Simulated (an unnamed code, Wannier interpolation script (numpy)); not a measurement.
**CuPd: cost and accuracy of the Hall conductivities**

Cheaper and tighter settings are run for CuPd. Which results move, and what do they cost?

Method: PBE, plane waves, spinors with spin–orbit coupling; Wannier interpolation on the unnamed code's states.

Most raw output is cut from this account.

## 1. Starting point

Symmetry: Cmmm, No. 65, orthorhombic system. The conventional cell has a = 3.035 Å, b = 4.394 Å, c = 4.188 Å, α = 90.00°, β = 90.00°, γ = 90.00°. Nearest to Cu lie 4 Pd at 2.59 Å and 4 Cu at 2.67 Å. Pd has 4 Cu at 2.59 Å and 4 Pd at 2.67 Å nearest. Farther neighbours are not listed.

The cell is taken from the Materials Project. The cell comes from a database of computed structures and need not be a phase that has been made.

## 2. Self-consistent run, the unnamed code

Without spin–orbit coupling the spin Hall conductivity of a non-magnetic crystal vanishes, so the run uses two-component states. It also sets the energy scale for the windows of the Wannier step. A path through the zone is solved too, as a test for the model.

input.yaml reads:

```yaml
crystal:
  lattice:
    - [1.517327, -2.19697, 0.0]
    - [1.517327, 2.19697, 0.0]
    - [0.0, 0.0, 4.187999]
  atoms:
    - { symbol: Cu, position: [0.0, 0.0, 0.0] }
    - { symbol: Pd, position: [0.5, 0.5, 0.5] }
kpoints:
  mp_grid: { grid: [7, 7, 4] }
  band_path:
    path:
      - [0.0, 0.0, 0.0]
      - [-0.5, 0.5, 0.0]
      - [-0.3692477319, 0.6307522681, 0.0]
      - [0.3692477319, 0.3692477319, 0.0]
      - [0.0, 0.0, 0.0]
      - [0.0, 0.0, 0.5]
    npoints: 15
scf:
  occupations: { method: fermi_dirac, width: 0.05 }
  n_extra_bands: 17
  max_iter: 120
hamiltonian:
  xc: pbe
magnetization:
  noncollinear: true
  spin_orbit: true
output:
  write_bands: true
  eigenvalues: true
checkpoint:
  write: ck
```

Started as:

```bash
$ dft run input.yaml --threads 2 --pin off --max-ram 5120MiB --backend cpu --events-out ev --progress --plain --runs-dir out
```

It took 15 s on 2 threads of Arm Neoverse V2, shared host; peak memory 0.45 GiB.

Numbers from this step:

* Fermi energy: 17.24 eV

The run, held to time reversal, converged; its Fermi energy lies at 17.24 eV on this program's zero.

## 3. Wannier functions

The dense sums are done on a tight-binding model made from this coarse mesh. The frozen window covers the Fermi energy, where the model has to be best; the outer window reaches high to give the trial orbitals states to project on.

Trial orbitals: Cu 4s, Cu 4p, Cu 3d, Pd 5s, Pd 5p and Pd 4d (36 spinor functions). The windows are counted from the Fermi energy of the run before: outer to 42.9 eV above it, frozen to 2.0 eV.

input.yaml, the sections that differ from step 2:

```yaml
kpoints:
  mp_grid: { grid: [7, 7, 4] }
checkpoint:
  read: ck
output:
  wannier:
    kmesh: [5, 5, 3]
    projections:
      - { species: Cu, l: s, shell: 4 }
      - { species: Cu, l: p, shell: 4 }
      - { species: Cu, l: d, shell: 3 }
      - { species: Pd, l: s, shell: 5 }
      - { species: Pd, l: p, shell: 5 }
      - { species: Pd, l: d, shell: 4 }
    seedname: w
    disentanglement: { window: [9.32, 60.15], frozen_window: [9.32, 19.24] }
# crystal, scf, hamiltonian, magnetization: as in step 2
```

It took 35 s on 2 threads; peak memory 0.66 GiB; 67 s of CPU time.

The run wrote the overlaps, projections and energies for the next step.

## 4. Interpolation on dense meshes

The spin Berry curvature peaks sharply where spin–orbit coupling splits states near the Fermi energy, so the sum is repeated on finer meshes, and a temperature smooths the occupation step.

A script picks the subspace from the projections, lowers the spread by a short descent, and takes spin and orbital operators from the orthonormalised projections. Pairs of states closer than 0.02 eV are damped in the spin and orbital sums (the key broadening serves the optics alone). Meshes are rounded to multiples of the Wannier mesh, and the results are averaged over the point group, which imposes its zeros and equalities. The tops of the windows are set anew from the energies on the Wannier mesh. The key l_leaves_out drops the listed p shells from the orbital operator. 

berry.in reads:

```
seed = w
model = projections
fermi_energy = 17.24484
temperature = 300
threads = 2
electrons = 21
meshes = 15 15 9  35 35 21  50 50 30
reduce_mesh = true
outer_window = 9.32 59.22
frozen_window = 9.32 19.24
subspace_iterations = 15
spread_steps = 150
start = atomic
l_leaves_out = 2 5  # p shells of the metals
broadening = 0.05
bands_file = bands.tsv
path = 0 0 0  -0.5 0.5 0  -0.36924773 0.63075227 0  0.36924773 0.36924773 0  0 0 0  0 0 0.5
check_window = 1.5
```

Started as:

```bash
$ python berry.py berry.in
```

Wall time 50 s (2 threads); peak memory 0.4 GiB.

Counting electrons on the dense mesh moves the Fermi energy by -85 meV from the typed one; the mesh and smearing of the self-consistent run and the miss of the model all enter. All sums of the script use the moved value.

The model follows the run's bands within 1.5 eV of the Fermi energy to 14 meV r.m.s. and 99 meV at worst, inside the 50 and 400 meV that were set as limits.

On the meshes from coarse to fine the spin Hall component z:xy at 300 K reads 386, 442 and 452 (hbar/e) S/cm. The last step changes it by about 2 %.

T = 300 K, mesh [50, 50, 30]. Table of spin Hall conductivity by shift of the Fermi energy, zero at the neutral filling; values in (hbar/e) S/cm:

| shift of the Fermi energy (eV) | z:xy | x:yz | y:zx |
| --- | --- | --- | --- |
| -1.50 | 227 | 360 | -239 |
| -1.35 | 289 | 560 | 478 |
| -1.20 | 254 | 924 | 902 |
| -1.05 | 559 | 1105 | 1166 |
| -0.95 | 831 | 1511 | 1041 |
| -0.80 | 1193 | 1579 | 772 |
| -0.65 | 1298 | 1349 | 864 |
| -0.50 | 1298 | 947 | 608 |
| -0.35 | 906 | 817 | 584 |
| -0.20 | 673 | 798 | 484 |
| -0.05 | 490 | 704 | 438 |
| 0.00 | 452 | 628 | 422 |
| 0.05 | 412 | 553 | 415 |
| 0.20 | 332 | 422 | 410 |
| 0.35 | 298 | 317 | 412 |
| 0.50 | 244 | 264 | 457 |
| 0.65 | 186 | 214 | 364 |
| 0.80 | 150 | 178 | 318 |
| 0.95 | 128 | 150 | 190 |
| 1.05 | 117 | 124 | 167 |
| 1.20 | 116 | 61.3 | 39.2 |
| 1.35 | 119 | 81.2 | 64.1 |
| 1.50 | 111 | 80.8 | 60.3 |

## 5. Self-consistent run, the unnamed code

The chain is run anew with the self-consistent mesh, the Wannier mesh and the top of the frozen window raised together, so their effects aren't told apart.

input.yaml, the sections that differ from step 3:

```yaml
kpoints:
  mp_grid: { grid: [8, 8, 5] }
  band_path:
    path:
      - [0.0, 0.0, 0.0]
      - [-0.5, 0.5, 0.0]
      - [-0.3692477319, 0.6307522681, 0.0]
      - [0.3692477319, 0.3692477319, 0.0]
      - [0.0, 0.0, 0.0]
      - [0.0, 0.0, 0.5]
    npoints: 15
output:
  write_bands: true
  eigenvalues: true
checkpoint:
  write: ck
# crystal, scf, hamiltonian, magnetization: as in step 3
```

Started as:

```bash
$ dft run input.yaml --threads 2 --pin off --max-ram 5120MiB --backend cpu --events-out ev --progress --plain --runs-dir out
```

Elapsed: 16 s, on 2 threads; peak memory 0.49 GiB; 32 s of CPU time.

Read from the output:

```yaml
fermi_energy: 17.13 eV
```

The run, held to time reversal, converged; its Fermi energy lies at 17.13 eV on this program's zero.

Against the run before, the free energy moves by 2.9 meV an atom.

## 6. The Wannier set

The Wannier step is made anew for this run.

Trial orbitals: Cu 4s, Cu 4p, Cu 3d, Pd 5s, Pd 5p and Pd 4d (36 spinor functions). The windows are counted from the Fermi energy of the run before: outer to 42.9 eV above it, frozen to 3.0 eV.

input.yaml, the sections that differ from step 5:

```yaml
kpoints:
  mp_grid: { grid: [8, 8, 5] }
checkpoint:
  read: ck
output:
  wannier:
    kmesh: [6, 6, 4]
    projections:
      - { species: Cu, l: s, shell: 4 }
      - { species: Cu, l: p, shell: 4 }
      - { species: Cu, l: d, shell: 3 }
      - { species: Pd, l: s, shell: 5 }
      - { species: Pd, l: p, shell: 5 }
      - { species: Pd, l: d, shell: 4 }
    seedname: w
    disentanglement: { window: [9.31, 60.04], frozen_window: [9.31, 20.13] }
# crystal, scf, hamiltonian, magnetization: as in step 5
```

Wall time 65 s (2 threads); peak memory 1 GiB.

The run wrote the overlaps, projections and energies for the next step.

## 7. Interpolation on dense meshes

The script again builds its own model from the overlaps and sums it.

berry.in reads:

```
seed = w
model = projections
fermi_energy = 17.12811
temperature = 300
threads = 2
electrons = 21
meshes = 18 18 12  30 30 20  48 48 32
reduce_mesh = true
outer_window = 9.31 58.86
frozen_window = 9.31 20.13
subspace_iterations = 15
spread_steps = 150
start = atomic
l_leaves_out = 2 5  # p shells of the metals
broadening = 0.2
bands_file = bands.tsv
path = 0 0 0  -0.5 0.5 0  -0.36924773 0.63075227 0  0.36924773 0.36924773 0  0 0 0  0 0 0.5
check_window = 1.5
```

Started as:

```bash
$ python berry.py berry.in
```

Elapsed: 50 s, on 2 threads; peak memory 0.7 GiB; 82 s of CPU time.

Counting electrons on the dense mesh moves the Fermi energy by +56 meV from the typed one; the mesh and smearing of the self-consistent run and the miss of the model all enter. All sums of the script use the moved value.

The model follows the run's bands within 1.5 eV of the Fermi energy to 4.7 meV r.m.s. and 30 meV at worst, inside the 50 and 400 meV that were set as limits.

On the meshes from coarse to fine the spin Hall component z:xy at 300 K reads 432, 432 and 457 (hbar/e) S/cm. The last step changes it by about 5 %.

## 8. Self-consistent run, the unnamed code

input.yaml, the sections that differ from step 6:

```yaml
kpoints:
  mp_grid: { grid: [11, 11, 7] }
  band_path:
    path:
      - [0.0, 0.0, 0.0]
      - [-0.5, 0.5, 0.0]
      - [-0.3692477319, 0.6307522681, 0.0]
      - [0.3692477319, 0.3692477319, 0.0]
      - [0.0, 0.0, 0.0]
      - [0.0, 0.0, 0.5]
    npoints: 15
output:
  write_bands: true
  eigenvalues: true
checkpoint:
  write: ck
# crystal, scf, hamiltonian, magnetization: as in step 6
```

Started as:

```bash
$ dft run input.yaml --threads 2 --pin off --max-ram 5120MiB --backend cpu --events-out ev --progress --plain --runs-dir out
```

Wall time 23 s (2 threads); peak memory 0.63 GiB; 46 s of CPU time.

This step gave:

```yaml
fermi_energy: 17.12 eV
```

The run, held to time reversal, converged; its Fermi energy lies at 17.12 eV on this program's zero.

Against the run before, the free energy moves by -4.8 meV an atom.

## 9. Wannier functions

Trial orbitals: Cu 4s, Cu 4p, Cu 3d, Pd 5s, Pd 5p and Pd 4d (36 spinor functions). The windows are counted from the Fermi energy of the run before: outer to 42.9 eV above it, frozen to 4.0 eV.

input.yaml, the sections that differ from step 8:

```yaml
kpoints:
  mp_grid: { grid: [11, 11, 7] }
checkpoint:
  read: ck
output:
  wannier:
    kmesh: [7, 7, 4]
    projections:
      - { species: Cu, l: s, shell: 4 }
      - { species: Cu, l: p, shell: 4 }
      - { species: Cu, l: d, shell: 3 }
      - { species: Pd, l: s, shell: 5 }
      - { species: Pd, l: p, shell: 5 }
      - { species: Pd, l: d, shell: 4 }
    seedname: w
    disentanglement: { window: [9.31, 60.03], frozen_window: [9.31, 21.12] }
# crystal, scf, hamiltonian, magnetization: as in step 8
```

It took 79 s on 2 threads; peak memory 1.3 GiB; 2.5 min of CPU time.

The run wrote the overlaps, projections and energies for the next step.

## 10. Interpolation on dense meshes

berry.in reads:

```
seed = w
model = projections
fermi_energy = 17.12298
temperature = 300
threads = 2
electrons = 21
meshes = 14 14 8  35 35 20  49 49 28
reduce_mesh = true
outer_window = 9.31 58.94
frozen_window = 9.31 21.12
subspace_iterations = 15
spread_steps = 150
start = atomic
l_leaves_out = 2 5  # p shells of the metals
broadening = 0.1
bands_file = bands.tsv
path = 0 0 0  -0.5 0.5 0  -0.36924773 0.63075227 0  0.36924773 0.36924773 0  0 0 0  0 0 0.5
check_window = 1.5
```

Started as:

```bash
$ python berry.py berry.in
```

Elapsed: 44 s, on 2 threads; peak memory 0.92 GiB.

Counting electrons on the dense mesh moves the Fermi energy by +54 meV from the typed one; the mesh and smearing of the self-consistent run and the miss of the model all enter. All sums of the script use the moved value.

The model follows the run's bands within 1.5 eV of the Fermi energy to 3.7 meV r.m.s. and 23 meV at worst, inside the 50 and 400 meV that were set as limits.

On the meshes from coarse to fine the spin Hall component z:xy at 300 K reads 482, 446 and 443 (hbar/e) S/cm. The last step changes it by under 1 %, so at the Fermi energy the sum has settled for this model.

## 11. Side by side

| run | spin Hall conductivity ((hbar/e) S/cm) | miss along the path near the Fermi energy, r.m.s. (eV) | core-minutes |
| --- | --- | --- | --- |
| 420 eV, SCF 7×7×4, Wannier 5×5×3 | 452 | 0.0144 | 3.3 |
| 420 eV, SCF 8×8×5, Wannier 6×6×4 | 457 | 0.00470 | 4.4 |
| 420 eV, SCF 11×11×7, Wannier 7×7×4 | 443 | 0.00373 | 4.9 |

The runs together, line x:yz. Table of spin Hall conductivity, x:yz by shift of the Fermi energy, zero at the neutral filling; values in (hbar/e) S/cm:

| shift of the Fermi energy (eV) | 420 eV, SCF 7×7×4, Wannier 5×5×3 | 420 eV, SCF 8×8×5, Wannier 6×6×4 | 420 eV, SCF 11×11×7, Wannier 7×7×4 |
| --- | --- | --- | --- |
| -1.50 | 360 | 564 | 517 |
| -1.40 | 638 | 497 | 507 |
| -1.35 | 560 | 534 | 495 |
| -1.25 | 787 | 784 | 758 |
| -1.20 | 924 | 832 | 824 |
| -1.10 | 981 | 968 | 915 |
| -1.00 | 1353 | 1375 | 1340 |
| -0.95 | 1511 | 1519 | 1497 |
| -0.85 | 1602 | 1526 | 1538 |
| -0.75 | 1546 | 1523 | 1514 |
| -0.70 | 1483 | 1439 | 1414 |
| -0.60 | 1185 | 1085 | 1126 |
| -0.55 | 1030 | 989 | 1026 |
| -0.45 | 911 | 906 | 890 |
| -0.35 | 817 | 755 | 806 |
| -0.30 | 766 | 710 | 754 |
| -0.20 | 798 | 697 | 701 |
| -0.10 | 730 | 680 | 781 |
| -0.05 | 704 | 671 | 796 |
| 0.00 | 628 | 612 | 671 |
| 0.05 | 553 | 532 | 561 |
| 0.10 | 525 | 499 | 516 |
| 0.20 | 422 | 435 | 454 |
| 0.30 | 347 | 404 | 460 |
| 0.35 | 317 | 386 | 412 |
| 0.45 | 280 | 343 | 360 |
| 0.55 | 245 | 278 | 317 |
| 0.60 | 228 | 259 | 280 |
| 0.70 | 201 | 216 | 229 |
| 0.75 | 189 | 198 | 208 |
| 0.85 | 168 | 173 | 178 |
| 0.95 | 150 | 136 | 150 |
| 1.00 | 139 | 118 | 135 |
| 1.10 | 89.9 | 88.4 | 116 |
| 1.20 | 61.3 | 80.9 | 106 |
| 1.25 | 77.5 | 82.8 | 102 |
| 1.35 | 81.2 | 90.9 | 75.8 |
| 1.40 | 80.1 | 90.3 | 30.1 |
| 1.50 | 80.8 | 84.1 | 66.7 |

## 12. Results

| Quantity | Value |
| --- | --- |
| spin Hall conductivity z:xy, 420 eV, SCF 7×7×4, Wannier 5×5×3 | 452 (hbar/e) S/cm, in doubt |
| spin Hall conductivity z:xy, 420 eV, SCF 8×8×5, Wannier 6×6×4 | 457 (hbar/e) S/cm, in doubt |
| spin Hall conductivity z:xy, 420 eV, SCF 11×11×7, Wannier 7×7×4 | 443 (hbar/e) S/cm |

From the first to the last of the runs compared the spin Hall conductivity goes from 452 to 443 (hbar/e) S/cm, at 1.5 times the cost; the last two runs differ by about 14, less than the last mesh step of their own sums (25), so at the Fermi energy no effect of these settings is shown. In doubt for 420 eV, SCF 7×7×4, Wannier 5×5×3: the spin Hall value (not converged in the mesh). In doubt for 420 eV, SCF 8×8×5, Wannier 6×6×4: the spin Hall value (not converged in the mesh). Only the intrinsic part is computed; wherever there are carriers, scattering adds side-jump and skew parts of either sign. The cell comes from a database of computed structures and need not be a phase that has been made.

[Logs and program files are shortened in this print: banners, set-up blocks, solver, clock and traceback lines can be left out without a mark of their own.]

[Logs are printed without paths, hosts, clocks, repeated set-up lines and the standing remarks that a program may print on its own settings, such as how far it seeks lower states.]

[Hosts, paths, dates, database ids (printed as entryN), source tags and the programs' standing remarks are cut or masked in the printed files.]

[Where a cell is said to come from a database of computed structures, the database is the Materials Project.]

[Lattice constants of own cells that a recipe calls measured were typed without a cited source.]
